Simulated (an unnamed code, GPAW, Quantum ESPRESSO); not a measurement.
# Bands by layer and vacuum level of monolayer T-TiO2, part 3 of 7

Aim: the bands that angle-resolved photoemission would see on monolayer T-TiO2, and the vacuum level.

unnamed code, Quantum ESPRESSO 7.5 and GPAW 26.7.0; DFT, LDA, plane-wave PAW, default files, scalar-relativistic (the session's first sound run).

So far, gap on the k-mesh (eV): step 2 (the crystal that the slab is cut from) 2.62.

### Step 4. Bands by layer (continued)

The intensity has structure finer than the step of the table below, so its rows give means over 0.5 eV, whole bins alone (the curve runs from -19.0 to 1.46 eV). Peaks (eV: height): O K -3.44: 72.0, -1.64: 99.4, -0.24: 69.8; O K, E along x -3.44: 81.8, -1.54: 91.9; O K, E along y -3.44: 81.8, -1.54: 91.9; O K, E along z -3.24: 56.9, -1.74: 119, -0.14: 121; Ti L-alpha -15.94: 22.9, -3.54: 99.9, -1.74: 65.4.

Shapes are the site's partial DOS without matrix elements, which overweights lines from ligand s bands. Table of intensity by emission energy less the core level's binding energy, zero at the valence-band maximum; means over each step; values in % of the unpolarised maximum:

```csv
emission energy less the core level's binding energy (eV),O K,"O K, E along x","O K, E along y","O K, E along z",Ti L-alpha
-18.5,0.0638,0.0492,0.0492,0.0931,0.744
-18.0,0.0862,0.0562,0.0562,0.146,1.17
-17.5,0.153,0.0712,0.0712,0.317,2.19
-17.0,0.293,0.110,0.110,0.659,4.98
-16.5,0.456,0.182,0.182,1.00,13.5
-16.0,0.518,0.213,0.213,1.13,22.1
-15.5,0.380,0.173,0.173,0.794,15.2
-15.0,0.177,0.108,0.108,0.314,5.40
-14.5,0.117,0.0925,0.0925,0.167,2.21
-14.0,0.104,0.0932,0.0932,0.127,1.23
-13.5,0.104,0.0988,0.0988,0.113,0.817
-13.0,0.108,0.107,0.107,0.111,0.607
-12.5,0.116,0.117,0.117,0.113,0.490
-12.0,0.126,0.130,0.130,0.119,0.423
-11.5,0.139,0.145,0.145,0.129,0.387
-11.0,0.156,0.163,0.163,0.141,0.370
-10.5,0.176,0.186,0.186,0.157,0.370
-10.0,0.201,0.213,0.213,0.177,0.384
-9.5,0.232,0.248,0.248,0.202,0.413
-9.0,0.273,0.292,0.292,0.234,0.458
-8.5,0.325,0.350,0.350,0.276,0.526
-8.0,0.396,0.428,0.428,0.331,0.625
-7.5,0.494,0.537,0.537,0.407,0.771
-7.0,0.638,0.698,0.698,0.517,0.995
-6.5,0.865,0.953,0.953,0.687,1.36
-6.0,1.26,1.41,1.41,0.977,2.04
-5.5,2.14,2.41,2.41,1.59,3.57
-5.0,5.75,6.65,6.65,3.95,9.75
-4.5,22.4,26.1,26.1,15.0,35.1
-4.0,55.7,64.8,64.8,37.4,84.0
-3.5,69.5,79.0,79.0,50.5,97.3
-3.0,61.7,68.2,68.2,48.7,66.1
-2.5,46.2,53.6,53.6,31.4,33.7
-2.0,67.5,62.0,62.0,78.7,48.6
-1.5,87.6,87.1,87.1,88.6,54.1
-1.0,50.1,55.2,55.2,39.8,22.4
-0.5,67.5,50.8,50.8,101,11.2
0.0,46.6,27.5,27.5,84.6,4.87
0.5,5.72,3.89,3.89,9.36,1.65
1.0,1.93,1.58,1.58,2.64,1.01
```

Window up to 8.4 eV. Shell moments, by row:

```csv
element,shell,occupied states an atom,centre of occupied part (eV),rms width of occupied part (eV),centre up to the window's top (eV),rms width up to the window's top (eV)
O,2s,1.734,-15.36,2.791,-13.72,6.329
O,2p,4.752,-2.177,1.53,-0.8876,3.198
Ti,4s,0.4477,-10.9,6.69,-6.558,9.578
Ti,4p*,0.251,-6.618,6.465,1.785,7.697
Ti,3d,2.32,-4.696,4.523,2.381,4.687
```

Table of broadened DOS, unweighted empty DOS by E, zero at the valence-band maximum; read off at these points:

```csv
E (eV),"broadened DOS, unweighted empty DOS (states/eV/cell)"
1.750,4.3e-5
2.000,0.00261
2.250,0.0460
2.500,0.394
2.750,1.50
3.000,2.98
3.250,3.57
3.500,4.06
3.750,4.94
4.000,3.76
4.250,1.79
4.500,0.736
4.750,0.203
5.000,0.0257
5.250,0.00205
5.500,0.0332
5.750,0.353
6.000,1.65
6.250,3.55
6.464,4.17
6.500,4.11
6.750,3.33
7.000,2.09
7.250,0.790
7.500,0.268
7.750,0.247
```

The spectra weight each projected shell by its atomic cross section (Dirac–Hartree–Slater) and angular factor, for unpolarised light with the analyser at 45° from the beam. Broadening, on top of any smearing of the DOS itself: a Gaussian of 0.45 eV and a Lorentzian of 0.05 eV plus 0.03 times the binding energy (full widths), Fermi edge at 77 K. Each atom is damped by exp[−depth/(λ cos θ)], θ = 60° from the normal, λ from the universal curve. Curves are cut 10 eV under the photon energy, above any shell that the free atom's threshold puts out of reach, or at the lower edge of the window: 11.2 eV at 21.2 eV, 19.1 eV at 60 eV, 19.1 eV at 1486.7 eV and 19.1 eV at 9251.7 eV. A star in tables and legends marks shells that hold the states left over by the projection (0.5 % of the filled ones), a stand-in for orbitals that the files don't project on. Dipole terms alone, which is rough above 3 keV; no background, satellites or final-state effects.

How the area divides among the shells (%):

```csv
shell,21.2 eV,60 eV,1486.7 eV,9251.7 eV
O 2s,0.0,10.2,74.3,87.7
O 2p,82.4,67.4,17.1,3.6
Ti 4s,0.0,0.1,2.3,7.8
Ti 3d,17.5,22.2,5.9,0.7
```

Regions along c: top from 9.9 to 13.4 Å, middle from 7.9 to 9.1 Å.

States with weight above 0.08 nearest the zero at K of the zone, within the window kept, -4.7 to 6.5 eV (levels that the program groups as degenerate share a row):

```csv
E (eV),"weight, total","weight, top","weight, middle"
-3.64,2.00,0.07,0.63
-2.94,1.00,0.03,0.21
-1.42,2.00,0.18,0.70
-1.06,1.00,0.04,0.13
2.78,1.00,0.02,0.66
4.00,2.00,0.03,1.54
6.42,2.00,0.03,1.44
```

States with weight above 0.08 nearest the zero at Γ of the zone, within the window kept, -4.7 to 6.5 eV (levels that the program groups as degenerate share a row):

```csv
E (eV),"weight, total","weight, top","weight, middle"
-3.92,2.00,0.03,0.86
-3.72,1.00,0.10,0.38
-0.73,1.00,0.13,0.31
-0.21,2.00,0.05,0.26
2.65,2.00,0.01,1.58
4.51,1.00,0.03,0.52
```

States with weight above 0.08 nearest the zero at M of the zone, within the window kept, -4.7 to 6.5 eV (levels that the program groups as degenerate share a row):

```csv
E (eV),"weight, total","weight, top","weight, middle"
-4.68,1.00,0.04,0.35
-2.90,1.00,0.02,0.31
-2.63,1.00,0.06,0.24
-1.65,1.00,0.09,0.31
-1.34,1.00,0.02,0.20
-0.62,1.00,0.09,0.24
3.01,1.00,0.03,0.58
3.66,1.00,0.00,0.91
3.73,1.00,0.01,0.75
6.44,1.00,0.01,0.78
```

The largest force component on a free atom is 0.018 eV/Å, so the atoms are at rest for these settings too.

### Step 5. The same cell in Quantum ESPRESSO

This step: DFT, LDA, plane waves, ultrasoft GBRV pseudopotentials, scalar-relativistic (Quantum ESPRESSO 7.5).

The main run's cell is run in Quantum ESPRESSO, with other potentials, to see which digits hang on the program.

Input file scf.in:

```
&control
  calculation = 'scf'
  prefix = 'pes'
  outdir = './tmp'
  pseudo_dir = './pp'
  tprnfor = .true.
/
&system
  ibrav = 0
  nat = 3
  ntyp = 2
  ecutwfc = 40.0
  ecutrho = 200.0
  occupations = 'smearing'
  nbnd = 20
  smearing = 'fd'
  degauss = 0.00147
/
&electrons
  conv_thr = 1.8e-08
  mixing_beta = 0.3
  electron_maxstep = 120
  mixing_mode = 'local-TF'
/
ATOMIC_SPECIES
O 15.9990 o_lda_v1.2.uspp.F.UPF
Ti 47.8670 ti_lda_v1.4.uspp.F.UPF
CELL_PARAMETERS angstrom
 2.994662403 -0.000000000 0.000000000
 -1.497331201 2.593453717 0.000000000
 0.000000000 0.000000000 16.935270143
ATOMIC_POSITIONS crystal
O -0.000000000 -0.000000000 0.554559781
Ti 0.666666667 0.333333333 0.500000000
O 0.333333333 0.666666667 0.445440219
K_POINTS automatic
12 12 1 0 0 0
```

The run is started by

```sh
$ OMP_NUM_THREADS=1 mpirun -n 4 pw.x -nk 4 -in scf.in > scf.out
```

Numbers of over 12 decimals in the logs are rounded to 6 here.

The log of the run:

```text
Program PWSCF v.7.5 starts

     This program is part of the open-source Quantum ESPRESSO suite
     for quantum simulation of materials; please cite
         "P. Giannozzi et al., J. Phys.:Condens. Matter 21 395502 (2009);
         "P. Giannozzi et al., J. Phys.:Condens. Matter 29 465901 (2017);
         "P. Giannozzi et al., J. Chem. Phys. 152 154105 (2020);
          URL
     in publications or presentations arising from this work. More details at

     Parallel version (MPI & OpenMP), running on       4 processor cores
     Number of MPI processes:                 4
     Threads/MPI process:                     1

     MPI processes distributed on     1 nodes
     354716 MiB available memory on the printing compute node when the environment starts

     Current dimensions of program PWSCF are:
     Max number of different atomic species (ntypx) = 10
     Max number of k-points (npk) =  40000
     Max angular momentum in pseudopotentials (lmaxx) =  4
     Message from routine setup:
     using ibrav=0 with symmetry is DISCOURAGED, use correct ibrav instead

     K-points division:     npool     =       4
     Subspace diagonalization in iterative solution of the eigenvalue problem:
     a serial algorithm will be used

     G-vector sticks info
     --------------------
     sticks:   dense  smooth     PW     G-vecs:    dense   smooth      PW
     Sum         439     361    109                42499    30393    5303

     Using Slab Decomposition

     bravais-lattice index     =            0
     lattice parameter (alat)  =       5.6591  a.u.
     unit-cell volume          =     887.5955 (a.u.)^3
     number of atoms/cell      =            3
     number of atomic types    =            2
     number of electrons       =        24.00
     number of Kohn-Sham states=           20
     kinetic-energy cutoff     =      40.0000  Ry
     charge density cutoff     =     200.0000  Ry
     scf convergence threshold =      1.8E-08
     mixing beta               =       0.3000
     number of iterations used =            8  local-TF  mixing
     Exchange-correlation=  SLA  PZ   NOGX NOGC
                           (   1   1   0   0   0   0   0)

     celldm(1)=   5.659092  celldm(2)=   0.000000  celldm(3)=   0.000000
     celldm(4)=   0.000000  celldm(5)=   0.000000  celldm(6)=   0.000000

     crystal axes: (cart. coord. in units of alat)
               a(1) = (   1.000000  -0.000000   0.000000 )
               a(2) = (  -0.500000   0.866025   0.000000 )
               a(3) = (   0.000000   0.000000   5.655152 )

     reciprocal axes: (cart. coord. in units 2 pi/alat)
               b(1) = (  1.000000  0.577350 -0.000000 )
               b(2) = (  0.000000  1.154701 -0.000000 )
               b(3) = ( -0.000000 -0.000000  0.176830 )

     PseudoPot. # 1 for O  read from file:
     ./pp/o_lda_v1.2.uspp.F.UPF
     Pseudo is Ultrasoft + core correction, Zval =  6.0
     Generated by new atomic code, or converted to UPF format
     Using radial grid of  737 points,  5 beta functions with:
                l(1) =   0
                l(2) =   0
                l(3) =   1
                l(4) =   1
                l(5) =   2
     Q(r) pseudized with  8 coefficients,  rinner =    0.900   0.900   0.900
                                                       0.900   0.900

     PseudoPot. # 2 for Ti read from file:
     ./pp/ti_lda_v1.4.uspp.F.UPF
     Pseudo is Ultrasoft + core correction, Zval = 12.0
     Generated by new atomic code, or converted to UPF format
     Using radial grid of  851 points,  6 beta functions with:
                l(1) =   0
                l(2) =   0
                l(3) =   1
                l(4) =   1
                l(5) =   2
                l(6) =   2
     Q(r) pseudized with  6 coefficients,  rinner =    1.000   1.000   1.000
                                                       1.000   1.000

     atomic species   valence    mass     pseudopotential
     O                 6.00    15.99900     O ( 1.00)
     Ti               12.00    47.86700     Ti( 1.00)

     12 Sym. Ops., with inversion, found ( 6 have fractional translation)

   Cartesian axes

     site n.     atom                  positions (alat units)
         1        O      tau(   1) = (   0.0000000   0.0000000   3.1361197  )
         2        Ti     tau(   2) = (   0.5000000   0.2886751   2.8275758  )
         3        O      tau(   3) = (  -0.0000000   0.5773503   2.5190320  )

     number of k points=    19  Fermi-Dirac smearing, width (Ry)=  0.0015
                       cart. coord. in units 2pi/alat
        k(    1) = (   0.0000000   0.0000000   0.0000000), wk =   0.0138889
        k(    2) = (   0.0000000   0.0962250   0.0000000), wk =   0.0833333
        k(    3) = (   0.0000000   0.1924501   0.0000000), wk =   0.0833333
        k(    4) = (   0.0000000   0.2886751   0.0000000), wk =   0.0833333
        k(    5) = (   0.0000000   0.3849002   0.0000000), wk =   0.0833333
        k(    6) = (   0.0000000   0.4811252   0.0000000), wk =   0.0833333
        k(    7) = (   0.0000000  -0.5773503   0.0000000), wk =   0.0416667
        k(    8) = (   0.0833333   0.1443376   0.0000000), wk =   0.0833333
        k(    9) = (   0.0833333   0.2405626   0.0000000), wk =   0.1666667
        k(   10) = (   0.0833333   0.3367877   0.0000000), wk =   0.1666667
        k(   11) = (   0.0833333   0.4330127   0.0000000), wk =   0.1666667
        k(   12) = (   0.0833333   0.5292377   0.0000000), wk =   0.1666667
        k(   13) = (   0.1666667   0.2886751   0.0000000), wk =   0.0833333
        k(   14) = (   0.1666667   0.3849002   0.0000000), wk =   0.1666667
        k(   15) = (   0.1666667   0.4811252   0.0000000), wk =   0.1666667
        k(   16) = (   0.1666667   0.5773503   0.0000000), wk =   0.0833333
        k(   17) = (   0.2500000   0.4330127   0.0000000), wk =   0.0833333
        k(   18) = (   0.2500000   0.5292377   0.0000000), wk =   0.1666667
        k(   19) = (   0.3333333   0.5773503   0.0000000), wk =   0.0277778

     Dense  grid:    42499 G-vectors     FFT dimensions: (  27,  27, 150)

     Smooth grid:    30393 G-vectors     FFT dimensions: (  24,  24, 135)

     Check: negative core charge=   -0.000002

     Initial potential from superposition of free atoms

     starting charge      23.0000, renormalised to      24.0000

     negative rho (up, down):  3.998E-03 0.000E+00
     Starting wfcs are   18 randomized atomic wfcs +    2 random wfcs

[...]
total energy              =    -184.17132226 Ry
     estimated scf accuracy    <       0.00101840 Ry

     iteration #  7     ecut=    40.00 Ry     beta= 0.30
     Davidson diagonalization with overlap
     ethr =  4.24E-06,  avg # of iterations =  4.8

     negative rho (up, down):  2.676E-03 0.000E+00

     total energy              =    -184.17139407 Ry
     estimated scf accuracy    <       0.00011967 Ry

     iteration #  8     ecut=    40.00 Ry     beta= 0.30
     Davidson diagonalization with overlap
     ethr =  4.99E-07,  avg # of iterations =  4.1

     negative rho (up, down):  2.913E-03 0.000E+00

     total energy              =    -184.17137371 Ry
     estimated scf accuracy    <       0.00006393 Ry

     iteration #  9     ecut=    40.00 Ry     beta= 0.30
     Davidson diagonalization with overlap
     ethr =  2.66E-07,  avg # of iterations =  1.6

     negative rho (up, down):  3.943E-03 0.000E+00

     total energy              =    -184.17138002 Ry
     estimated scf accuracy    <       0.00003721 Ry

     iteration # 10     ecut=    40.00 Ry     beta= 0.30
     Davidson diagonalization with overlap
     ethr =  1.55E-07,  avg # of iterations =  2.6

     negative rho (up, down):  4.103E-03 0.000E+00

     total energy              =    -184.17138192 Ry
     estimated scf accuracy    <       0.00000330 Ry

     iteration # 11     ecut=    40.00 Ry     beta= 0.30
     Davidson diagonalization with overlap
     ethr =  1.37E-08,  avg # of iterations =  2.0

     negative rho (up, down):  4.156E-03 0.000E+00

     total energy              =    -184.17138152 Ry
     estimated scf accuracy    <       0.00000685 Ry

     iteration # 12     ecut=    40.00 Ry     beta= 0.30
     Davidson diagonalization with overlap
     ethr =  1.37E-08,  avg # of iterations =  1.5

     negative rho (up, down):  4.161E-03 0.000E+00

     total energy              =    -184.17138255 Ry
     estimated scf accuracy    <       0.00000004 Ry

     iteration # 13     ecut=    40.00 Ry     beta= 0.30
     Davidson diagonalization with overlap
     ethr =  1.67E-10,  avg # of iterations =  2.0

     negative rho (up, down):  4.165E-03 0.000E+00

     End of self-consistent calculation

          k = 0.0000 0.0000 0.0000 (  3785 PWs)   bands (ev):

   -60.2083 -36.8030 -36.5270 -36.5270 -21.7952 -19.7593  -8.4483  -8.4483
    -8.2518  -5.2700  -4.7464  -4.7464  -1.8745  -1.8745  -0.0124   2.6647
     2.6647   2.8130   3.3302   3.6106

          k = 0.0000 0.0962 0.0000 (  3796 PWs)   bands (ev):

   -60.2032 -36.7942 -36.5710 -36.5352 -21.6955 -19.8154  -8.4779  -8.3697
    -8.1568  -5.1993  -5.0298  -4.9105  -1.7548  -1.6990  -0.0449   2.3744
     2.6099   3.0018   3.5331   3.7866

          k = 0.0000 0.1925 0.0000 (  3800 PWs)   bands (ev):

   -60.1891 -36.7709 -36.6886 -36.5573 -21.4243 -19.9621  -8.5138  -8.1546
    -7.8983  -5.9291  -5.2684  -4.7788  -1.5450  -1.3254  -0.1619   1.8755
     2.4843   3.5268   3.9956   4.3050

          k = 0.0000 0.2887 0.0000 (  3808 PWs)   bands (ev):

   -60.1699 -36.8498 -36.7339 -36.5875 -21.0680 -20.1338  -8.5191  -7.8676
    -7.6287  -6.6064  -5.6176  -4.5877  -1.3794  -0.9963  -0.3791   1.5578
     2.3805   4.3225   4.6845   5.1183

          k = 0.0000 0.3849 0.0000 (  3810 PWs)   bands (ev):

   -60.1505 -37.0026 -36.7007 -36.6174 -20.8019 -20.1952  -8.6895  -7.6117
    -7.5854  -6.5556  -5.8321  -4.7134  -1.3155  -0.8441  -0.6377   1.5845
     2.3708   5.3493   5.6027   6.1805

          k = 0.0000 0.4811 0.0000 (  3802 PWs)   bands (ev):

   -60.1363 -37.1123 -36.6758 -36.6392 -20.7709 -20.0608  -9.0528  -7.4720
    -7.3545  -6.2538  -5.8865  -5.0220  -1.4206  -0.8387  -0.7770   1.8063
     2.4272   6.5220   6.7633   7.4655

          k = 0.0000-0.5774 0.0000 (  3792 PWs)   bands (ev):

   -60.1311 -37.1520 -36.6666 -36.6471 -20.7919 -19.9754  -9.2186  -7.4366
    -7.1623  -6.1833  -5.8794  -5.1588  -1.5189  -0.8582  -0.7977   1.9272
     2.4606   7.4990   7.7817   8.1087

          k = 0.0833 0.1443 0.0000 (  3789 PWs)   bands (ev):

   -60.1936 -36.7778 -36.6499 -36.5525 -21.5095 -19.9173  -8.5008  -8.2304
    -7.9805  -5.6196  -5.3099  -4.8077  -1.5269  -1.4938  -0.1214   2.0435
     2.4567   3.3721   3.8526   4.1362

          k = 0.0833 0.2406 0.0000 (  3803 PWs)   bands (ev):

[...]
2.2793   4.0353   4.4198   4.8057

          k = 0.0833 0.3368 0.0000 (  3789 PWs)   bands (ev):

[...]
2.2205   4.9501   5.2144   5.7437

          k = 0.0833 0.4330 0.0000 (  3789 PWs)   bands (ev):

[...]
2.2755   6.0693   6.2470   6.9204

          k = 0.0833 0.5292 0.0000 (  3808 PWs)   bands (ev):

[...]
2.3395   7.2659   7.4914   8.2847

          k = 0.1667 0.2887 0.0000 (  3784 PWs)   bands (ev):

[...]
2.0187   4.8292   5.0878   5.6017

          k = 0.1667 0.3849 0.0000 (  3786 PWs)   bands (ev):

[...]
1.9898   5.8685   5.9775   6.6556

          k = 0.1667 0.4811 0.0000 (  3778 PWs)   bands (ev):

[...]
2.0861   7.0291   7.1600   7.9508

          k = 0.1667 0.5774 0.0000 (  3784 PWs)   bands (ev):

   -60.1266 -37.0947 -36.7516 -36.6600 -20.6204 -20.0961  -8.8321  -7.9337
    -6.6800  -6.5242  -5.9814  -5.2614  -1.5743  -0.7518  -0.6179   1.9183
     2.1191   8.0081   8.3817   8.4688

          k = 0.2500 0.4330 0.0000 (  3782 PWs)   bands (ev):

   -60.1311 -37.0284 -36.7797 -36.6664 -20.4156 -20.3586  -8.3045  -8.2039
    -7.1977  -6.3176  -6.2003  -5.0190  -1.4047  -0.7857  -0.5524   1.8751
     1.9090   6.9506   7.0314   7.8290

          k = 0.2500 0.5292 0.0000 (  3771 PWs)   bands (ev):

   -60.1240 -37.0308 -36.8428 -36.6561 -20.4552 -20.2318  -8.4209  -8.1182
    -7.2043  -6.1988  -5.9998  -5.3559  -1.6474  -0.6632  -0.5071   1.8953
     1.9481   8.0803   8.3316   9.2409

          k = 0.3333 0.5774 0.0000 (  3768 PWs)   bands (ev):

   -60.1214 -36.9494 -36.9494 -36.6522 -20.3278 -20.3278  -8.1803  -8.1803
    -7.4845  -5.9491  -5.9491  -5.5927  -1.7434  -0.5274  -0.5274   1.8985
     1.8985   8.8194   9.2866   9.2866

     the Fermi energy is    -3.6187 ev

!    total energy              =    -184.17138257 Ry
     estimated scf accuracy    <       0.00000001 Ry
     smearing contrib. (-TS)   =       0.00000000 Ry
     internal energy E=F+TS    =    -184.17138257 Ry

     The total energy is F=E-TS. E is the sum of the following terms:
     one-electron contribution =   -1029.83213272 Ry
     hartree contribution      =     515.19056976 Ry
     xc contribution           =     -32.17862669 Ry
     ewald contribution        =     362.64880708 Ry

     convergence has been achieved in  13 iterations

     negative rho (up, down):  4.165E-03 0.000E+00

     Forces acting on atoms (cartesian axes, Ry/au):

     atom    1 type  1   force =     0.00000000    0.00000000    0.00329753
     atom    2 type  2   force =     0.00000000   -0.00000000    0.00000000
     atom    3 type  1   force =     0.00000000    0.00000000   -0.00329753

     Total force =     0.004663     Total SCF correction =     0.000002

     XML data file, charge density, pseudopotentials, collected wavefunctions

     Called by init_run:

     Called by electrons:

     Called by c_bands:

     Called by *egterg:

     Called by h_psi:

     General routines

     Parallel routines

=------------------------------------------------------------------------------=
   JOB DONE.
=------------------------------------------------------------------------------=
```

Numbers from this step:

* free energy: -2505.7793 eV
* Fermi energy: -3.619 eV
* gap on the k-mesh: 2.658 eV

(Continued in part 4 of 7.)

[Logs are printed without paths, hosts, clocks, repeated set-up lines and the standing remarks that a program may print on its own settings, such as how far it seeks lower states.]

[Hosts, paths, dates, database ids (printed as entryN), source tags and the programs' standing remarks are cut or masked in the printed files.]

[Maps of the electrostatic potential energy from the unnamed code leave out the sawtooth potential of an applied field or a dipole correction, so their vacuum need not be flat; work functions include it.]
